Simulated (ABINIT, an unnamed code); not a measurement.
# Ag3SI (Pm-3m): G0W0 with ABINIT, start to end, part 3 of 3

Wanted: ground state, empty states, screening and self-energy for Ag3SI (Pm-3m).

ABINIT 10.8.3; PBEsol and many-body steps on it, plane waves. Known limits of the many-body steps: not at the basis limit; d shell near the gap, gap tends to lie low; no spin-orbit coupling; coarse k mesh.

So far. Step 4 (Empty states on the mesh, 2×2×2 mesh, 100 bands): On this mesh the gap is 0.674 eV. Step 5 (Screening, 2×2×2 mesh, 92 bands, screening to 98 eV): Local fields lower ε∞ by 7 %. On a Γ-centred mesh this coarse the value itself is usually too large, while a short band sum pulls it down.

### Step 6. Self-energy, 2×2×2 mesh, 92 bands, screening to 98 eV

The self-energy is evaluated for the states that the input lists, and the levels follow from it, in one-shot runs by the linearised quasiparticle equation.

This step: G0W0 on PBEsol, plane waves, norm-conserving pseudopotentials.

File run.abi:

```
acell 3*1.0 Angstrom
rprim 
  4.890000000000 0.000000000000 0.000000000000
  0.000000000000 4.890000000000 0.000000000000
  0.000000000000 0.000000000000 4.890000000000
ntypat 3
znucl 47 16 53
natom 5
typat 1 1 1 2 3
xred 
  0.500000000000 0.500000000000 0.000000000000
  0.000000000000 0.500000000000 0.500000000000
  0.500000000000 0.000000000000 0.500000000000
  0.500000000000 0.500000000000 0.500000000000
  0.000000000000 0.000000000000 0.000000000000
pp_dirpath "pseudos"
pseudos "Ag.upf, S.upf, I.upf"
ecut 37
ngkpt 2 2 2
nshiftk 1
shiftk 0 0 0
kptopt 1
chksymbreak 0
istwfk *1
occopt 1
irdwfk 1
optdriver 4
nband 92
gwcalctyp 0
ecutsigx 37
symsigma 1
nkptgw 2
kptgw 
  0.5000000000 0.5000000000 0.0000000000
  0.0000000000 0.0000000000 0.0000000000
bdgw 
  34 37
  33 38
ecuteps 3.6
irdscr 1
ppmodel 1
indata_prefix "in"
outdata_prefix "out"
tmpdata_prefix "tmp"
```

The run is started by

```sh
> OMP_NUM_THREADS=1 mpirun -n 4 abinit run.abi > log
```

Numbers of over 12 decimals in the logs are rounded to 6 here.

Output:

```text
.Version 10.8.3 of ABINIT. v10.8.2 released Aug 2026.

 Symmetries : space group Pm -3 m (#221); Bravais cP (primitive cubic)
[... echo of the input left out ...]
== DATASET  1 ==================================================================
-   mpi_nproc: 4, omp_nthreads: 1 (-1 if OMP is not activated)

--- !DatasetInfo
iteration_state: {dtset: 1, }
dimensions: {natom: 5, nkpt: 4, mband: 92, nsppol: 1, nspinor: 1, nspden: 1, mpw: 8480, }
cutoff_energies: {ecut:  37.0, pawecutdg:  -1.0, }
electrons: {nelect:   7.00000000E+01, charge:   0.00000000E+00, occopt:   1.00000000E+00, tsmear:   1.00000000E-02, }

 SIGMA: Calculation of the GW corrections

 Based on a program developped by R.W. Godby, V. Olevano, G. Onida, and L. Reining.
 Incorporated in ABINIT by V. Olevano, G.-M. Rignanese, and M. Torrent.
.Using double precision arithmetic ; gwpc =  8

[... cell and pseudopotentials left out ...]
--------------------------------------------------------------------------------

 ==== K-mesh for the wavefunctions ====
 Number of points in the irreducible wedge :     4
[... list of points left out ...]
 Together with 48 symmetry operations and time-reversal symmetry
 yields     8 points in the full Brillouin Zone.

 ==== Q-mesh for screening function ====
 Number of points in the irreducible wedge :     4
[... list of points left out ...]
 Together with 48 symmetry operations and time-reversal symmetry
 yields     8 points in the full Brillouin Zone.

 vcoul_init : cutoff-mode = AUXILIARY_FUNCTION
 q-points for optical limit:   1
     1)      0.000010    0.000020    0.000030
 setmesh: FFT mesh size selected  =    54x   54x   54
          total number of points  =       157464

 Number of electrons calculated from density =   70.0000; Expected =   70.0000
 average of density, n =  0.088710
 r_s =    1.3910
 omega_plasma =   28.7305 [eV]

 === KS Band Gaps ===
  >>>> For spin  1
   Minimum direct gap =   0.9045 [eV], located at k-point      :   0.5000  0.5000  0.0000
   Fundamental gap    =   0.6742 [eV], Top of valence bands at :   0.5000  0.5000  0.0000
                                       Bottom of conduction at :   0.0000  0.0000  0.0000
 SIGMA fundamental parameters:
 PLASMON POLE MODEL  1
 number of plane-waves for SigmaX                 8409
 number of plane-waves for SigmaC and W            251
 number of plane-waves for wavefunctions          8409
 number of bands                                    92
 number of independent spin polarizations            1
 number of spinorial components                      1
 number of k-points in IBZ                           4
 number of q-points in IBZ                           4
 number of symmetry operations                      48
 number of k-points in BZ                            8
 number of q-points in BZ                            8
 number of frequencies for dSigma/dE                 9
 frequency step for dSigma/dE [eV]                0.25
 number of omega for Sigma on real axis              0
 max omega for Sigma on real axis  [eV]           0.00
 zcut for avoiding poles [eV]                     0.10

 EPSILON^-1 parameters (SCR file):
 dimension of the eps^-1 matrix on file            251
 dimension of the eps^-1 matrix used               251
 number of plane-waves for wavefunctions          8409
 number of bands                                    92
 number of q-points in IBZ                           4
 number of frequencies                               2
 number of real frequencies                          1
 number of imag frequencies                          1

 matrix elements of self-energy operator (all in [eV])

 Perturbative Calculation

--- !SelfEnergy_ee
iteration_state: {dtset: 1, }
kpoint     : [   0.500,    0.500,    0.000, ]
spin       : 1
KS_gap     :    0.904
QP_gap     :    1.645
Delta_QP_KS:    0.741
data: !SigmaeeData |
     Band     E0 <VxcDFT>   SigX SigC(E0)      Z dSigC/dE  Sig(E)    E-E0       E
       34   5.745 -17.398 -20.387   3.214   0.789  -0.267 -17.221   0.178   5.923
       35   5.745 -17.398 -20.387   3.214   0.789  -0.267 -17.221   0.178   5.923
       36   6.650 -11.398  -6.791  -3.472   0.809  -0.237 -10.480   0.918   7.568
       37   7.605  -9.347  -5.307  -3.331   0.813  -0.230  -8.771   0.576   8.181

--- !SelfEnergy_ee
iteration_state: {dtset: 1, }
kpoint     : [   0.000,    0.000,    0.000, ]
spin       : 1
KS_gap     :    2.364
QP_gap     :    3.261
Delta_QP_KS:    0.898
data: !SigmaeeData |
     Band     E0 <VxcDFT>   SigX SigC(E0)      Z dSigC/dE  Sig(E)    E-E0       E
       33   4.056 -11.567 -14.342   2.772   0.785  -0.274 -11.569  -0.002   4.053
       34   4.056 -11.567 -14.342   2.772   0.785  -0.274 -11.569  -0.002   4.053
       35   4.056 -11.567 -14.342   2.772   0.785  -0.274 -11.569  -0.002   4.053
       36   6.419 -15.054 -11.264  -2.669   0.798  -0.252 -14.159   0.895   7.315
       37   7.703 -12.962  -8.540  -3.256   0.807  -0.240 -12.022   0.941   8.643
       38   7.703 -12.962  -8.540  -3.256   0.807  -0.240 -12.022   0.941   8.643

== END DATASET(S) ==============================================================
================================================================================

 -outvars: echo values of variables after computation  --------
           etotal      0.0000000000E+00
            nband          92
             nkpt           4
          spgroup         221
 [... the other variables as echoed above ...]

 Calculation completed.
```

This step gave:

```
G0W0 gap on the points computed              : 1.392 eV
starting gap on the mesh                     : 0.6743 eV
k of the valence top                         : 0.5, 0.5, 0
k of the conduction bottom                   : 0, 0, 0
Z at the valence top                         : 0.789
Z at the conduction bottom                   : 0.798
least direct G0W0 gap on the computed points : 1.645 eV
```

The gap on the mesh goes from 0.67 eV to 1.39 eV, a correction of +0.72 eV.

Limits: finite bands, cutoff and mesh; d shell near the gap, gap tends to lie low; no spin-orbit coupling; coarse k mesh. v1 is the top filled band, c1 the lowest empty one. The levels before and after the correction (eV, zero at the valence-band top of each column):

```csv
,conduction bottom,valence top
Kohn-Sham,0.67,0.00
G0W0,1.39,0.00
```

```csv
,level,energy (eV)
Kohn-Sham,(0.5 0.5 0) v2-v1,0.000
Kohn-Sham,(0.5 0.5 0) c1,0.905
Kohn-Sham,(0.5 0.5 0) c2,1.860
Kohn-Sham,Γ v3-v1,-1.690
Kohn-Sham,Γ c1,0.674
Kohn-Sham,Γ c2-c3,1.958
G0W0,(0.5 0.5 0) v2-v1,0.000
G0W0,(0.5 0.5 0) c1,1.645
G0W0,(0.5 0.5 0) c2,2.258
G0W0,Γ v3-v1,-1.870
G0W0,Γ c1,1.392
G0W0,Γ c2-c3,2.720
```

### Step 8. Summary of results

```yaml
pbesol_gap: 0.67 eV, indirect
g0w0_gap_on_the_mesh: 1.39 eV
gw_settings: 2×2×2 mesh, 92 bands, screening to 98 eV, Godby-Needs plasmon pole
known_limits: not at the basis limit; d shell near the gap, gap tends to lie low; no spin-orbit coupling; coarse k mesh
```

In words: G0W0 moves the gap on the mesh from 0.67 eV to 1.39 eV (+0.72 eV), with Z of 0.79 and 0.80 at the edges. Local fields lower the RPA ε∞ on this mesh from 24.02 to 22.44; a Γ-centred mesh this coarse tends to raise both, most where the direct gap is narrow, while a short band sum lowers them. Only 2 of the mesh's irreducible points were corrected, so a valley elsewhere could overtake. The dearest step here is «bands along the symmetry lines». Bands and cutoff are finite, so the gap is not at the basis limit. The miss can reach some tenths of an eV and take either sign; the mesh is an error of its own. In the G0W0 run levels were corrected at 2 k points alone, so a gap called «on the mesh» is the least over those, and an edge elsewhere would be missed. The 2×2×2 mesh is coarse for this cell, which bears on the long-range parts of exchange and screening. A d shell, filled or nearly so, lies near the gap. One-shot GW converges very slowly in bands there, not always from below, and on a semilocal start the gap tends to come out low; starts rich in exact exchange can overshoot instead. The many-body steps are scalar-relativistic: spin-orbit coupling is not in them.

[Paths, hosts, dates, memory and timing lines, banners, echoed tables and standing remarks are left out of the program output.]

[Logs are printed without paths, hosts, clocks, repeated set-up lines and the standing remarks that a program may print on its own settings, such as how far it seeks lower states.]

[Runs of the session that timed out or met a known fault of the program may be left out.]

[Hosts, paths, dates, database ids (printed as entryN), source tags and the programs' standing remarks are cut or masked in the printed files.]

[G0W0 gaps are taken among the corrected bands and points alone; a level outside them can change the order at an edge.]

[Where the unnamed code stands beside ABINIT at settings called matched, ABINIT's density can come from a denser mesh and the files from another edition; pairs whose starting gaps differed by over 0.03 eV were left out, so agreement reads better than it is.]
